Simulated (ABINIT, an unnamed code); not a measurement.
# K2LiGaF6 (Fm-3m): G0W0 on several meshes in ABINIT

Aim: the GW shift of K2LiGaF6 (Fm-3m) against the k mesh.

Main program and level: ABINIT 10.8.3; PBEsol and many-body steps on it, plane waves.

## (1) The structure

It takes space group Fm-3m (No. 225, cubic). Conventional cell: a = 8.108 Å, b = 8.108 Å, c = 8.108 Å, α = 90.00°, β = 90.00°, γ = 90.00°. Nearest to K lie 12 F at 2.87 Å. Li has 6 F at 2.12 Å nearest. Nearest to Ga lie 6 F at 1.93 Å. F has 1 Ga at 1.93 Å and 1 Li at 2.12 Å and 4 K at 2.87 Å nearest. Farther neighbours and most contacts between anions are not listed.

The cell and positions are those that the Materials Project relaxed with its own functionals (PBE, PBE+U or r2SCAN), kept fixed.

## (2) Empty states on the mesh, 2×2×2 mesh, 282 bands

This step: ABINIT 10.8.3; DFT, PBEsol, plane waves, norm-conserving pseudopotentials.

The sums over transitions need many empty states on a uniform mesh; this step solves for them.

run.abi

```
acell 3*1.0 Angstrom
rprim 
  -0.000000000000 4.054210000000 4.054210000000
  4.054210000000 -0.000000000000 4.054210000000
  4.054210000000 4.054210000000 -0.000000000000
ntypat 4
znucl 19 3 31 9
natom 10
typat 1 1 2 3 4 4 4 4 4 4
xred 
  0.750000000000 0.750000000000 0.750000000000
  0.250000000000 0.250000000000 0.250000000000
  0.500000000000 0.500000000000 0.500000000000
  0.000000000000 0.000000000000 0.000000000000
  0.761506000000 0.238494000000 0.238494000000
  0.238494000000 0.238494000000 0.761506000000
  0.238494000000 0.761506000000 0.761506000000
  0.238494000000 0.761506000000 0.238494000000
  0.761506000000 0.238494000000 0.761506000000
  0.761506000000 0.761506000000 0.238494000000
pp_dirpath "pseudos"
pseudos "K.upf, Li.upf, Ga.upf, F.upf"
ecut 45
ngkpt 2 2 2
nshiftk 1
shiftk 0 0 0
kptopt 1
chksymbreak 0
iscf -2
irdden 1
istwfk *1
nband 282
nbdbuf 24
tolwfr 1e-09
nstep 60
prtvol 0
indata_prefix "in"
outdata_prefix "out"
tmpdata_prefix "tmp"
```

Command:

```sh
OMP_NUM_THREADS=1 mpirun -n 3 abinit run.abi > log
```

Numbers of over 12 decimals in the logs are rounded to 6 here.

What it wrote:

```text
.Version 10.8.3 of ABINIT. v10.8.2 released Aug 2026.

 Symmetries : space group Fm -3 m (#225); Bravais cF (face-center cubic)
[... echo of the input left out ...]
== DATASET  1 ==================================================================
-   mpi_nproc: 3, omp_nthreads: 1 (-1 if OMP is not activated)

--- !DatasetInfo
iteration_state: {dtset: 1, }
dimensions: {natom: 10, nkpt: 3, mband: 282, nsppol: 1, nspinor: 1, nspden: 1, mpw: 12986, }
cutoff_energies: {ecut:  45.0, pawecutdg:  -1.0, }
[...]
2.88599    2.88599    2.88599    2.90654    2.90654    2.90654    2.91898    2.92747
   2.92901    2.92901    2.94772    2.94772    2.94772    3.03991    3.04053    3.04352
   3.06015    3.06910
 prteigrs : prtvol=0 or 1, do not print more k-points.

== END DATASET(S) ==============================================================
================================================================================

 -outvars: echo values of variables after computation  --------
            nband         282
             nkpt           3
          spgroup         225
 [... the other variables as echoed above ...]

 Calculation completed.
```

It took 4 min on 3 MPI ranks of Intel Xeon Platinum 8375C at 2.90GHz (Ice Lake), shared host; peak memory 0.5 GiB.

Numbers from this step:

* gap: 6.016 eV
* k of the valence top: 0, 0, 0
* k of the conduction bottom: 0, 0, 0
* least direct gap: 6.016 eV
* k points computed: 3
* lowest point of the top converged band, above the valence top: 76.5141 eV

On this mesh the gap is 6.016 eV.

The density comes from a self-consistent run that is not shown.

## (3) Screening, 2×2×2 mesh, 130 bands, screening to 114.3 eV

The RPA dielectric matrix is built and inverted for each q.

This step: RPA screening on PBEsol, plane waves, norm-conserving pseudopotentials.

Edit run.abi of step 2 so:

```diff
@@ -28,10 +28,11 @@
 chksymbreak 0
-iscf -2
-irdden 1
 istwfk *1
-nband 282
-nbdbuf 24
-tolwfr 1e-09
-nstep 60
-prtvol 0
+occopt 1
+irdwfk 1
+optdriver 3
+nband 130
+ecuteps 4.2
+inclvkb 2
+awtr 1
+symchi 1
 indata_prefix "in"
```

Command:

```sh
OMP_NUM_THREADS=1 mpirun -n 4 abinit run.abi > log
```

What it wrote:

```text
.Version 10.8.3 of ABINIT. v10.8.2 released Aug 2026.

 Symmetries : space group Fm -3 m (#225); Bravais cF (face-center cubic)
[... echo of the input left out ...]
== DATASET  1 ==================================================================
-   mpi_nproc: 4, omp_nthreads: 1 (-1 if OMP is not activated)

--- !DatasetInfo
iteration_state: {dtset: 1, }
dimensions: {natom: 10, nkpt: 3, mband: 130, nsppol: 1, nspinor: 1, nspden: 1, mpw: 12986, }
cutoff_energies: {ecut:  45.0, pawecutdg:  -1.0, }
electrons: {nelect:   8.40000000E+01, charge:   0.00000000E+00, occopt:   1.00000000E+00, tsmear:   1.00000000E-02, }

 SCREENING: Calculation of the susceptibility and dielectric matrices

 Based on a program developped by R.W. Godby, V. Olevano, G. Onida, and L. Reining.
 Incorporated in ABINIT by V. Olevano, G.-M. Rignanese, and M. Torrent.
.Using double precision arithmetic ; gwpc =  8

[... cell and pseudopotentials left out ...]
--------------------------------------------------------------------------------

 ==== K-mesh for the wavefunctions ====
 Number of points in the irreducible wedge :     3
[... list of points left out ...]
 Together with 48 symmetry operations and time-reversal symmetry
 yields     8 points in the full Brillouin Zone.

 ==== Q-mesh for the screening function ====
 Number of points in the irreducible wedge :     3
[... list of points left out ...]
 Together with 48 symmetry operations and time-reversal symmetry
 yields     8 points in the full Brillouin Zone.

 setmesh: FFT mesh size selected  =    45x   45x   45
          total number of points  =        91125

 vcoul_init : cutoff-mode = AUXILIARY_FUNCTION
 q-points for optical limit:   1
     1)      0.000010    0.000020    0.000030

- screening: taking advantage of time-reversal symmetry
- Maximum band index for partially occupied states nbvw = 42
- Remaining bands to be divided among processors   nbcw = 88
- Number of bands treated by each node ~22

 Number of electrons calculated from density =   84.0000; Expected =   84.0000
 average of density, n =  0.093397
 r_s =    1.3673
 omega_plasma =   29.4797 [eV]

 calculating chi0 at frequencies [eV] :
  1    0.000000E+00    0.000000E+00
  2    0.000000E+00    2.947967E+01

--------------------------------------------------------------------------------
  q-point number  1        q = ( 0.000000, 0.000000, 0.000000) [r.l.u.]
--------------------------------------------------------------------------------
[... chi0 elements left out ...]
 For q-point:  0.000010 0.000020 0.000030
  dielectric constant =   2.0873
  dielectric constant without local fields =   2.2601

  Average fulfillment of the sum rule on Im[epsilon] for q-point    1 :     32.37  [%]
[... wings left out ...]
  q-point number  2        q = ( 0.500000, 0.000000, 0.000000) [r.l.u.]
--------------------------------------------------------------------------------
[... chi0 elements left out ...]
  Average fulfillment of the sum rule on Im[epsilon] for q-point    2 :     36.95  [%]

 [... 1 further q-points ...]
```

The job ended after 56 s (4 MPI ranks; peak memory 2.3 GiB; 3.7 min of CPU time).

Numbers from this step:

```yaml
eps_infinity_with_local_fields_on_this_mesh_along_the_program_s_q_direction: 2.087
the_same_without_local_fields: 2.260
plasma_frequency: 29.48 eV
plane_waves_in_the_screening_matrix: 339
```

Local fields lower ε∞ by 8 %. On a Γ-centred mesh this coarse the value itself is usually too large, while a short band sum pulls it down.

## (4) 2×2×2

The self-energy is evaluated for the states that the input lists, and the levels follow from it, in one-shot runs by the linearised quasiparticle equation.

This step: G0W0 on PBEsol, plane waves, norm-conserving pseudopotentials.

Edit run.abi of step 3 so:

```diff
@@ -31,8 +31,15 @@
 irdwfk 1
-optdriver 3
+optdriver 4
 nband 130
+gwcalctyp 0
+ecutsigx 45
+symsigma 1
+nkptgw 1
+kptgw 
+  0.0000000000 0.0000000000 0.0000000000
+bdgw 
+  40 46
 ecuteps 4.2
-inclvkb 2
-awtr 1
-symchi 1
+irdscr 1
+ppmodel 1
 indata_prefix "in"
```

What it wrote:

```text
.Version 10.8.3 of ABINIT. v10.8.2 released Aug 2026.

 Symmetries : space group Fm -3 m (#225); Bravais cF (face-center cubic)
[... echo of the input left out ...]
== DATASET  1 ==================================================================
-   mpi_nproc: 4, omp_nthreads: 1 (-1 if OMP is not activated)

--- !DatasetInfo
iteration_state: {dtset: 1, }
dimensions: {natom: 10, nkpt: 3, mband: 130, nsppol: 1, nspinor: 1, nspden: 1, mpw: 12986, }
cutoff_energies: {ecut:  45.0, pawecutdg:  -1.0, }
electrons: {nelect:   8.40000000E+01, charge:   0.00000000E+00, occopt:   1.00000000E+00, tsmear:   1.00000000E-02, }

 SIGMA: Calculation of the GW corrections

 Based on a program developped by R.W. Godby, V. Olevano, G. Onida, and L. Reining.
 Incorporated in ABINIT by V. Olevano, G.-M. Rignanese, and M. Torrent.
.Using double precision arithmetic ; gwpc =  8

[... cell and pseudopotentials left out ...]
--------------------------------------------------------------------------------

 ==== K-mesh for the wavefunctions ====
 Number of points in the irreducible wedge :     3
[... list of points left out ...]
 Together with 48 symmetry operations and time-reversal symmetry
 yields     8 points in the full Brillouin Zone.

 ==== Q-mesh for screening function ====
 Number of points in the irreducible wedge :     3
[... list of points left out ...]
 Together with 48 symmetry operations and time-reversal symmetry
 yields     8 points in the full Brillouin Zone.

 vcoul_init : cutoff-mode = AUXILIARY_FUNCTION
 q-points for optical limit:   1
     1)      0.000010    0.000020    0.000030
 setmesh: FFT mesh size selected  =    72x   72x   72
          total number of points  =       373248

 Number of electrons calculated from density =   84.0000; Expected =   84.0000
 average of density, n =  0.093397
 r_s =    1.3673
 omega_plasma =   29.4797 [eV]

 === KS Band Gaps ===
  >>>> For spin  1
   Minimum direct gap =   6.0157 [eV], located at k-point      :   0.0000  0.0000  0.0000
   Fundamental gap    =   6.0157 [eV], Top of valence bands at :   0.0000  0.0000  0.0000
                                       Bottom of conduction at :   0.0000  0.0000  0.0000
 SIGMA fundamental parameters:
 PLASMON POLE MODEL  1
 number of plane-waves for SigmaX                12939
 number of plane-waves for SigmaC and W            339
 number of plane-waves for wavefunctions         12939
 number of bands                                   130
 number of independent spin polarizations            1
 number of spinorial components                      1
 number of k-points in IBZ                           3
 number of q-points in IBZ                           3
 number of symmetry operations                      48
 number of k-points in BZ                            8
 number of q-points in BZ                            8
 number of frequencies for dSigma/dE                 9
 frequency step for dSigma/dE [eV]                0.25
 number of omega for Sigma on real axis              0
 max omega for Sigma on real axis  [eV]           0.00
 zcut for avoiding poles [eV]                     0.10

 EPSILON^-1 parameters (SCR file):
 dimension of the eps^-1 matrix on file            339
 dimension of the eps^-1 matrix used               339
 number of plane-waves for wavefunctions         12939
 number of bands                                   130
 number of q-points in IBZ                           3
 number of frequencies                               2
 number of real frequencies                          1
 number of imag frequencies                          1

 matrix elements of self-energy operator (all in [eV])

 Perturbative Calculation

--- !SelfEnergy_ee
iteration_state: {dtset: 1, }
kpoint     : [   0.000,    0.000,    0.000, ]
spin       : 1
KS_gap     :    6.016
QP_gap     :   10.145
Delta_QP_KS:    4.129
data: !SigmaeeData |
     Band     E0 <VxcDFT>   SigX SigC(E0)      Z dSigC/dE  Sig(E)    E-E0       E
       40   0.077 -22.688 -30.160   5.262   0.816  -0.226 -24.491  -1.803  -1.726
       41   0.077 -22.688 -30.160   5.262   0.816  -0.226 -24.491  -1.803  -1.726
       42   0.077 -22.688 -30.160   5.262   0.816  -0.226 -24.491  -1.803  -1.726
       43   6.093 -14.056  -9.138  -2.289   0.885  -0.130 -11.730   2.326   8.418
       44   9.949 -11.211  -5.658  -2.600   0.895  -0.117  -8.566   2.644  12.593
       45   9.949 -11.211  -5.658  -2.600   0.895  -0.117  -8.566   2.644  12.593
       46   9.949 -11.211  -5.658  -2.600   0.895  -0.117  -8.566   2.644  12.593

== END DATASET(S) ==============================================================
================================================================================

 -outvars: echo values of variables after computation  --------
           etotal      0.0000000000E+00
            nband         130
             nkpt           3
          spgroup         225
 [... the other variables as echoed above ...]

 Calculation completed.
```

Run time: 11 s. Hardware: 4 MPI ranks; peak memory 2.2 GiB.

This step gave:

- G0W0 gap on the points computed: 10.14 eV
- starting gap on the mesh: 6.016 eV
- k of the valence top: 0, 0, 0
- k of the conduction bottom: 0, 0, 0
- Z at the valence top: 0.816
- Z at the conduction bottom: 0.885
- least direct G0W0 gap on the computed points: 10.14 eV

The gap on the mesh goes from 6.02 eV to 10.14 eV, a correction of +4.13 eV.

## (5) Empty states on the mesh, 4×4×4 mesh, 142 bands

This step: DFT, PBEsol, plane waves, norm-conserving pseudopotentials.

Edit run.abi of step 4 so:

```diff
@@ -23,3 +23,3 @@
 ecut 45
-ngkpt 2 2 2
+ngkpt 4 4 4
 nshiftk 1
@@ -28,18 +28,10 @@
 chksymbreak 0
+iscf -2
+irdden 1
 istwfk *1
-occopt 1
-irdwfk 1
-optdriver 4
-nband 130
-gwcalctyp 0
-ecutsigx 45
-symsigma 1
-nkptgw 1
-kptgw 
-  0.0000000000 0.0000000000 0.0000000000
-bdgw 
-  40 46
-ecuteps 4.2
-irdscr 1
-ppmodel 1
+nband 142
+nbdbuf 12
+tolwfr 1e-09
+nstep 60
+prtvol 0
 indata_prefix "in"
```

What it wrote:

```text
.Version 10.8.3 of ABINIT. v10.8.2 released Aug 2026.

 Symmetries : space group Fm -3 m (#225); Bravais cF (face-center cubic)
[... echo of the input left out ...]
== DATASET  1 ==================================================================
-   mpi_nproc: 4, omp_nthreads: 1 (-1 if OMP is not activated)

--- !DatasetInfo
iteration_state: {dtset: 1, }
dimensions: {natom: 10, nkpt: 8, mband: 142, nsppol: 1, nspinor: 1, nspden: 1, mpw: 12986, }
cutoff_energies: {ecut:  45.0, pawecutdg:  -1.0, }
[...]
1.54214    1.54214    1.54214    1.60503    1.60503    1.62223    1.62223    1.62255
   1.62255    1.62255    1.64773    1.64773    1.64773    1.65383    1.65383    1.65383
   1.67857    1.67857    1.67857    1.68175    1.68175    1.72688
 prteigrs : prtvol=0 or 1, do not print more k-points.

== END DATASET(S) ==============================================================
================================================================================

 -outvars: echo values of variables after computation  --------
            nband         142
             nkpt           8
          spgroup         225
 [... the other variables as echoed above ...]

 Calculation completed.
```

Wall time 3 min (4 MPI ranks); peak memory 0.77 GiB.

This step gave:

- gap: 6.016 eV
- k of the valence top: 0, 0, 0
- k of the conduction bottom: 0, 0, 0
- least direct gap: 6.016 eV
- k points computed: 8
- lowest point of the top converged band, above the valence top: 41.79 eV

On this mesh the gap is 6.016 eV.

## (6) Screening, 4×4×4 mesh, 130 bands, screening to 114.3 eV

This step: RPA screening on PBEsol, plane waves, norm-conserving pseudopotentials.

Edit run.abi of step 5 so:

```diff
@@ -28,10 +28,11 @@
 chksymbreak 0
-iscf -2
-irdden 1
 istwfk *1
-nband 142
-nbdbuf 12
-tolwfr 1e-09
-nstep 60
-prtvol 0
+occopt 1
+irdwfk 1
+optdriver 3
+nband 130
+ecuteps 4.2
+inclvkb 2
+awtr 1
+symchi 1
 indata_prefix "in"
```

What it wrote:

```text
.Version 10.8.3 of ABINIT. v10.8.2 released Aug 2026.

 Symmetries : space group Fm -3 m (#225); Bravais cF (face-center cubic)
[... echo of the input left out ...]
== DATASET  1 ==================================================================
-   mpi_nproc: 4, omp_nthreads: 1 (-1 if OMP is not activated)

--- !DatasetInfo
iteration_state: {dtset: 1, }
dimensions: {natom: 10, nkpt: 8, mband: 130, nsppol: 1, nspinor: 1, nspden: 1, mpw: 12986, }
cutoff_energies: {ecut:  45.0, pawecutdg:  -1.0, }
electrons: {nelect:   8.40000000E+01, charge:   0.00000000E+00, occopt:   1.00000000E+00, tsmear:   1.00000000E-02, }

 SCREENING: Calculation of the susceptibility and dielectric matrices

 Based on a program developped by R.W. Godby, V. Olevano, G. Onida, and L. Reining.
 Incorporated in ABINIT by V. Olevano, G.-M. Rignanese, and M. Torrent.
.Using double precision arithmetic ; gwpc =  8

[... cell and pseudopotentials left out ...]
--------------------------------------------------------------------------------

 ==== K-mesh for the wavefunctions ====
 Number of points in the irreducible wedge :     8
[... list of points left out ...]
 Together with 48 symmetry operations and time-reversal symmetry
 yields    64 points in the full Brillouin Zone.

 ==== Q-mesh for the screening function ====
 Number of points in the irreducible wedge :     8
[... list of points left out ...]
 Together with 48 symmetry operations and time-reversal symmetry
 yields    64 points in the full Brillouin Zone.

 setmesh: FFT mesh size selected  =    45x   45x   45
          total number of points  =        91125

 vcoul_init : cutoff-mode = AUXILIARY_FUNCTION
 q-points for optical limit:   1
     1)      0.000010    0.000020    0.000030

- screening: taking advantage of time-reversal symmetry
- Maximum band index for partially occupied states nbvw = 42
- Remaining bands to be divided among processors   nbcw = 88
- Number of bands treated by each node ~22

 Number of electrons calculated from density =   84.0000; Expected =   84.0000
 average of density, n =  0.093397
 r_s =    1.3673
 omega_plasma =   29.4797 [eV]

 calculating chi0 at frequencies [eV] :
  1    0.000000E+00    0.000000E+00
  2    0.000000E+00    2.947967E+01

--------------------------------------------------------------------------------
  q-point number  1        q = ( 0.000000, 0.000000, 0.000000) [r.l.u.]
--------------------------------------------------------------------------------
[... chi0 elements left out ...]
 For q-point:  0.000010 0.000020 0.000030
  dielectric constant =   2.0641
  dielectric constant without local fields =   2.2354

  Average fulfillment of the sum rule on Im[epsilon] for q-point    1 :     32.16  [%]
[... wings left out ...]
  q-point number  2        q = ( 0.250000, 0.000000, 0.000000) [r.l.u.]
--------------------------------------------------------------------------------
[... chi0 elements left out ...]
  Average fulfillment of the sum rule on Im[epsilon] for q-point    2 :     40.37  [%]

 [... 6 further q-points ...]
```

It took 6.8 min on 4 MPI ranks; peak memory 4.4 GiB; 27 min of CPU time.

This step gave:

| Property | Result |
| --- | --- |
| ε∞ with local fields, on this mesh, along the program's q direction | 2.064 |
| the same without local fields | 2.235 |
| plasma frequency | 29.48 eV |
| plane waves in the screening matrix | 339 |

(Continued in part 2 of 2.)

[Paths, hosts, dates, memory and timing lines, banners, echoed tables and standing remarks are left out of the program output.]

[Logs are printed without paths, hosts, clocks, repeated set-up lines and the standing remarks that a program may print on its own settings, such as how far it seeks lower states.]

[Runs of the session that timed out or met a known fault of the program may be left out.]

[Hosts, paths, dates, database ids (printed as entryN), source tags and the programs' standing remarks are cut or masked in the printed files.]

[G0W0 gaps are taken among the corrected bands and points alone; a level outside them can change the order at an edge.]

[Where the unnamed code stands beside ABINIT at settings called matched, ABINIT's density can come from a denser mesh and the files from another edition; pairs whose starting gaps differed by over 0.03 eV were left out, so agreement reads better than it is.]
